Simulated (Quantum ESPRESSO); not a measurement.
# SrO (Fm-3m): converging a phonon run

Which settings are enough for the phonons of SrO (Fm-3m)?

Method: DFT LDA, scalar-relativistic, plane waves, GBRV ultrasoft pseudopotentials, in Quantum ESPRESSO 7.5.

The database entry behind the starting cell differs from later determinations by our own check (about 0.5 % short), so it need not match the best structure at ambient conditions.

### 1. The structure

Symmetry: Fm-3m, No. 225, cubic system. Conventional cell: a = 5.133 Å, b = 5.133 Å, c = 5.133 Å, α = 90.00°, β = 90.00°, γ = 90.00°. Nearest to Sr lie 6 O at 2.57 Å. Nearest to O lie 6 Sr at 2.57 Å. Farther neighbours and most contacts between anions are not listed.

### 2. A probe with smearing

A cheap run with smearing and empty bands tells whether the crystal has a gap, which decides between fixed occupations and smearing later on.

probe.in reads:

```
&control
   calculation = 'scf'
   prefix = 'x'
   outdir = './tmp'
   pseudo_dir = './pseudo'
   tprnfor = .true.
   tstress = .true.
   verbosity = 'high'
/
&system
   ibrav = 2
   celldm(1) = 9.69920831
   nat = 2
   ntyp = 2
   ecutwfc = 45.0
   ecutrho = 270.0
   occupations = 'smearing'
   smearing = 'gaussian'
   degauss = 0.01
/
&electrons
   conv_thr = 1.0d-07
   mixing_beta = 0.7
   electron_maxstep = 100
/
ATOMIC_SPECIES
 Sr     87.6200  Sr.upf
 O      15.9990  O.upf
ATOMIC_POSITIONS crystal
 Sr     0.500000000   0.500000000   0.500000000
 O      0.000000000   0.000000000   0.000000000
K_POINTS automatic
 6 6 6 0 0 0
```

On the command line:

```
OMP_NUM_THREADS=1 mpirun -n 4 pw.x -nk 4 -in probe.in > probe.out
```

The log of the run:

```text
[banners, grids, parts of the stress and lines that vanish by symmetry left out]
Program PWSCF v.7.5
     bravais-lattice index     =            2
     lattice parameter (alat)  =       9.6992  a.u.
[...]
kinetic-energy cutoff     =      45.0000  Ry
     charge density cutoff     =     270.0000  Ry
     scf convergence threshold =      1.0E-07
[...]
Exchange-correlation= SLA  PZ   NOGX NOGC
                           (   1   1   0   0   0   0   0)
[...]
48 Sym. Ops., with inversion, found
[...]
(     0          1          0      )
                  (     0          0          1      )
[...]
(  0.0000000  1.0000000  0.0000000 )
                  (  0.0000000  0.0000000  1.0000000 )
[...]
(     1          0         -1      )
                  (     0          0         -1      )
[...]
(  0.0000000 -1.0000000  0.0000000 )
[...]
(     0          1         -1      )
                  (     0          1          0      )
[...]
( -1.0000000  0.0000000  0.0000000 )
                  (  0.0000000  1.0000000  0.0000000 )
[...]
number of k points=    16  Gaussian smearing, width (Ry)=  0.0100
[...]
End of self-consistent calculation
[...]
the Fermi energy is     8.7067 ev
!    total energy              =    -102.77397410 Ry
[...]
convergence has been achieved in  10 iterations
[...]
atom    1 type  1   force =     0.00000000    0.00000000    0.00000000
     atom    2 type  2   force =     0.00000000    0.00000000    0.00000000
[...]
Total force =     0.000000     Total SCF correction =     0.000000
[...]
total   stress  (Ry/bohr**3)                   (kbar)     P=      -37.44
[...]
XML data file, charge density, pseudopotentials, collected wavefunctions

   JOB DONE.
```

Elapsed: 2.1 s, on 4 MPI ranks of Arm Neoverse V2, shared host.

Numbers from this step:

| Item | Value |
| --- | --- |
| volume per atom | 16.90 Å³ |
| pressure | -3.744 GPa |
| gap on the k-mesh | 3.159 eV |

A gap of 3.2 eV opens on this mesh, so the crystal is taken as an insulator; the start stands at -3.7 GPa.

### 3. Relaxing the cell and atoms

The harmonic expansion starts where the forces on the atoms vanish, and stress shifts the frequencies, so cell and atoms are relaxed with tight thresholds.

relax.in reads:

```
&control
   calculation = 'vc-relax'
   prefix = 'x'
   outdir = './tmp'
   pseudo_dir = './pseudo'
   tprnfor = .true.
   tstress = .true.
   forc_conv_thr = 2.0d-05
   etot_conv_thr = 1.0d-07
   nstep = 40
/
&system
   ibrav = 2
   celldm(1) = 9.69920831
   nat = 2
   ntyp = 2
   ecutwfc = 45.0
   ecutrho = 270.0
   occupations = 'fixed'
   nbnd = 10
/
&electrons
   conv_thr = 1.0d-11
   mixing_beta = 0.7
   electron_maxstep = 100
/
&ions
/
&cell
   press_conv_thr = 0.2
/
ATOMIC_SPECIES
 Sr     87.6200  Sr.upf
 O      15.9990  O.upf
ATOMIC_POSITIONS crystal
 Sr     0.500000000   0.500000000   0.500000000
 O      0.000000000   0.000000000   0.000000000
K_POINTS automatic
 6 6 6 0 0 0
```

On the command line:

```
OMP_NUM_THREADS=1 mpirun -n 4 pw.x -nk 4 -in relax.in > relax.out
```

The log of the run:

```text
[banners, grids, parts of the stress and lines that vanish by symmetry left out]
[banner, memory and clock lines left out]
Program PWSCF v.7.5

[...]
kinetic-energy cutoff     =      45.0000  Ry
     charge density cutoff     =     270.0000  Ry
     scf convergence threshold =      1.0E-11
[...]
energy convergence thresh.=      1.0E-07
     force convergence thresh. =      2.0E-05
     press convergence thresh. =      2.0E-01
     Exchange-correlation= SLA  PZ   NOGX NOGC
                           (   1   1   0   0   0   0   0)
[...]
48 Sym. Ops., with inversion, found
[...]
number of k points=    16
[...]
End of self-consistent calculation
[...]
highest occupied, lowest unoccupied level (ev):     7.6921   10.8507
!    total energy              =    -102.77397411 Ry
[...]
convergence has been achieved in  24 iterations
[...]
atom    1 type  1   force =     0.00000000   -0.00000000    0.00000000
     atom    2 type  2   force =     0.00000000    0.00000000    0.00000000
     Total force =     0.000000     Total SCF correction =     0.000000
[...]
total   stress  (Ry/bohr**3)                   (kbar)     P=      -37.61
[...]
number of bfgs steps    =   0
[...]
CELL_PARAMETERS (alat=  9.69920831)
[...]
ATOMIC_POSITIONS (crystal)
Sr               0.5000000000        0.5000000000        0.5000000000
O               -0.0000000000        0.0000000000       -0.0000000000
[...]
New effective cutoffs (rho, wfc):  273.32   45.58
[...]
End of self-consistent calculation
[...]
highest occupied, lowest unoccupied level (ev):     7.9095   11.0543
!    total energy              =    -102.77482839 Ry
[...]
convergence has been achieved in   7 iterations
[...]
atom    1 type  1   force =    -0.00000000    0.00000000   -0.00000000
     atom    2 type  2   force =     0.00000000   -0.00000000    0.00000000
     Total force =     0.000000     Total SCF correction =     0.000000
[...]
total   stress  (Ry/bohr**3)                   (kbar)     P=      -20.14
[...]
number of bfgs steps    =   1
[...]
CELL_PARAMETERS (alat=  9.69920831)
[...]
ATOMIC_POSITIONS (crystal)
Sr               0.5000000000        0.5000000000        0.5000000000
O                0.0000000000        0.0000000000       -0.0000000000
[...]
New effective cutoffs (rho, wfc):  277.30   46.24
[...]
End of self-consistent calculation
[...]
highest occupied, lowest unoccupied level (ev):     8.1605   11.2877
!    total energy              =    -102.77513539 Ry
[...]
convergence has been achieved in  11 iterations
[...]
atom    1 type  1   force =     0.00000000   -0.00000000    0.00000000
     atom    2 type  2   force =     0.00000000    0.00000000   -0.00000000
     Total force =     0.000000     Total SCF correction =     0.000000
[...]
total   stress  (Ry/bohr**3)                   (kbar)     P=        1.57
[...]
number of bfgs steps    =   2
[...]
CELL_PARAMETERS (alat=  9.69920831)
[...]
ATOMIC_POSITIONS (crystal)
[...]
New effective cutoffs (rho, wfc):  277.02   46.19
[...]
End of self-consistent calculation
[...]
highest occupied, lowest unoccupied level (ev):     8.1423   11.2709
!    total energy              =    -102.77513887 Ry
[...]
convergence has been achieved in   7 iterations
[...]
atom    1 type  1   force =    -0.00000000   -0.00000000    0.00000000
     atom    2 type  2   force =     0.00000000    0.00000000    0.00000000
     Total force =     0.000000     Total SCF correction =     0.000000
[...]
total   stress  (Ry/bohr**3)                   (kbar)     P=       -0.06
[...]
number of bfgs steps    =   3
[...]
small trust_radius: resetting bfgs history
[...]
CELL_PARAMETERS (alat=  9.69920831)
[...]
ATOMIC_POSITIONS (crystal)
[...]
New effective cutoffs (rho, wfc):  277.02   46.19
[...]
End of self-consistent calculation
[...]
highest occupied, lowest unoccupied level (ev):     8.1427   11.2712
!    total energy              =    -102.77513887 Ry
[...]
convergence has been achieved in   4 iterations
[...]
atom    1 type  1   force =     0.00000000    0.00000000    0.00000000
     atom    2 type  2   force =     0.00000000    0.00000000    0.00000000
     Total force =     0.000000     Total SCF correction =     0.000000
[...]
total   stress  (Ry/bohr**3)                   (kbar)     P=       -0.03
[...]
bfgs converged in   5 scf cycles and   4 bfgs steps
[...]
End of BFGS Geometry Optimization
     Final enthalpy           =    -102.7751388728 Ry
     File ./tmp/x.bfgs deleted, as requested
[...]
CELL_PARAMETERS (alat=  9.69920831)
[...]
ATOMIC_POSITIONS (crystal)
Sr               0.5000000000        0.5000000000        0.5000000000
O                0.0000000000        0.0000000000       -0.0000000000
[...]
Final scf calculation at the relaxed structure.
[...]
kinetic-energy cutoff     =      45.0000  Ry
     charge density cutoff     =     270.0000  Ry
     scf convergence threshold =      1.0E-13
[...]
press convergence thresh. =      2.0E-01
     Exchange-correlation= SLA  PZ   NOGX NOGC
                           (   1   1   0   0   0   0   0)
[...]
48 Sym. Ops., with inversion, found
[...]
number of k points=    16
[...]
c_bands:  1 eigenvalues not converged
[...]
End of self-consistent calculation
[...]
highest occupied, lowest unoccupied level (ev):     8.1428   11.2713
!    total energy              =    -102.77509070 Ry
[...]
convergence has been achieved in  17 iterations
[...]
atom    1 type  1   force =     0.00000000   -0.00000000    0.00000000
     atom    2 type  2   force =    -0.00000000    0.00000000   -0.00000000
     Total force =     0.000000     Total SCF correction =     0.000000
[...]
total   stress  (Ry/bohr**3)                   (kbar)     P=        0.20
[...]
XML data file, charge density, pseudopotentials, collected wavefunctions
```

Run time: 8.7 s. Hardware: 4 MPI ranks; 35 s of CPU time.

The steps of the relaxation:

| step | energy less that of the first step (eV) | largest force (eV/Å) | pressure (GPa) | volume (Å³) |
| --- | --- | --- | --- | --- |
| 1 | 0.0000 | 0.0000 | -3.76 | 33.80 |
| 2 | -0.0116 | 0.0000 | -2.01 | 33.16 |
| 3 | -0.0158 | 0.0000 | 0.16 | 32.45 |
| 4 | -0.0158 | 0.0000 | -0.01 | 32.50 |
| 5 | -0.0158 | 0.0000 | 0.00 | 32.50 |
| 6 | -0.0152 | 0.0000 | 0.02 | 32.50 |

| conventional cell, symmetrised | before | after | change |
| --- | --- | --- | --- |
| a (Å) | 5.133 | 5.066 | -1.3 % |
| b (Å) | 5.133 | 5.066 | -1.3 % |
| c (Å) | 5.133 | 5.066 | -1.3 % |
| volume (Å³/atom) | 16.90 | 16.25 | -3.9 % |

Final coordinates:

```
CELL_PARAMETERS angstrom
-2.53280 0.00000 2.53280
0.00000 2.53280 2.53280
-2.53280 2.53280 0.00000
ATOMIC_POSITIONS crystal
Sr 0.50000 0.50000 0.50000
O 0.00000 0.00000 0.00000
```

The last row of the table of steps is pw.x's closing run on a basis chosen anew for the final cell, so its energy can jump.

Numbers from this step:

```yaml
volume_per_atom: 16.25 Å³
pressure: 0.02 GPa
gap_on_the_k_mesh: 3.129 eV
```

The volume changes by -3.9 % from the cell with which this run began.

### 4. Ground state

Perturbation theory inherits every error of the wavefunctions, so the threshold is set near the limit of the arithmetic. With a gap, occupations are fixed, which also allows the response to an electric field.

scf.in reads:

```
&control
   calculation = 'scf'
   prefix = 'x'
   outdir = './tmp'
   pseudo_dir = './pseudo'
   tprnfor = .true.
   tstress = .true.
/
&system
   ibrav = 2
   celldm(1) = 9.57258288
   nat = 2
   ntyp = 2
   ecutwfc = 45.0
   ecutrho = 270.0
   occupations = 'fixed'
   nbnd = 10
/
&electrons
   conv_thr = 1.0d-12
   mixing_beta = 0.7
   electron_maxstep = 100
/
ATOMIC_SPECIES
 Sr     87.6200  Sr.upf
 O      15.9990  O.upf
ATOMIC_POSITIONS crystal
 Sr     0.500000000   0.500000000   0.500000000
 O      0.000000000   0.000000000   0.000000000
K_POINTS automatic
 8 8 8 0 0 0
```

On the command line:

```
OMP_NUM_THREADS=1 mpirun -n 4 pw.x -nk 4 -in scf.in > scf.out
```

The log of the run:

```text
[banners, grids, parts of the stress and lines that vanish by symmetry left out]
[banner, memory and clock lines left out]
Program PWSCF v.7.5

[...]
kinetic-energy cutoff     =      45.0000  Ry
     charge density cutoff     =     270.0000  Ry
     scf convergence threshold =      1.0E-12
[...]
Exchange-correlation= SLA  PZ   NOGX NOGC
                           (   1   1   0   0   0   0   0)
[...]
48 Sym. Ops., with inversion, found
[...]
number of k points=    29
[...]
End of self-consistent calculation
[...]
highest occupied, lowest unoccupied level (ev):     8.1424   11.2713
!    total energy              =    -102.77510117 Ry
[...]
convergence has been achieved in  25 iterations
[...]
atom    1 type  1   force =     0.00000000    0.00000000   -0.00000000
     atom    2 type  2   force =     0.00000000    0.00000000    0.00000000
     Total force =     0.000000     Total SCF correction =     0.000000
[...]
total   stress  (Ry/bohr**3)                   (kbar)     P=        0.19
[...]
XML data file, charge density, pseudopotentials, collected wavefunctions
```

It took 4.6 s on 4 MPI ranks; 18 s of CPU time.

Read from the output:

* pressure: 0.019 GPa

The cell stands at 0.019 GPa, close enough for phonons.

### 5. Ground state, cutoff 16 Ry

Energy, stress and frequencies converge at unlike rates, so the cutoff is scanned on the frequencies themselves.

Edit scf.in of step 4 so:

```diff
@@ -13,4 +13,4 @@
    ntyp = 2
-   ecutwfc = 45.0
-   ecutrho = 270.0
+   ecutwfc = 16.0
+   ecutrho = 96.0
    occupations = 'fixed'
```

The log of the run:

```text
[banners, grids, parts of the stress and lines that vanish by symmetry left out]
[banner, memory and clock lines left out]
Program PWSCF v.7.5

[...]
kinetic-energy cutoff     =      16.0000  Ry
     charge density cutoff     =      96.0000  Ry
     scf convergence threshold =      1.0E-12
[...]
Exchange-correlation= SLA  PZ   NOGX NOGC
                           (   1   1   0   0   0   0   0)
[...]
48 Sym. Ops., with inversion, found
[...]
number of k points=    29
[...]
End of self-consistent calculation
[...]
highest occupied, lowest unoccupied level (ev):     8.3414   11.4055
!    total energy              =    -102.10944990 Ry
[...]
convergence has been achieved in   9 iterations
[...]
atom    1 type  1   force =     0.00000000    0.00000000   -0.00000000
     atom    2 type  2   force =     0.00000000   -0.00000000    0.00000000
     Total force =     0.000000     Total SCF correction =     0.000000
[...]
total   stress  (Ry/bohr**3)                   (kbar)     P=    -1214.97
[...]
XML data file, charge density, pseudopotentials, collected wavefunctions
```

Wall time 1.2 s (4 MPI ranks); 4.4 s of CPU time.

(Continued in part 2 of 7.)

[Host names and launcher messages were left out of these logs when they were recorded.]

[Logs are printed without paths, hosts, clocks, repeated set-up lines and the standing remarks that a program may print on its own settings, such as how far it seeks lower states.]

[Hosts, paths, dates, database ids (printed as entryN), source tags and the programs' standing remarks are cut or masked in the printed files.]
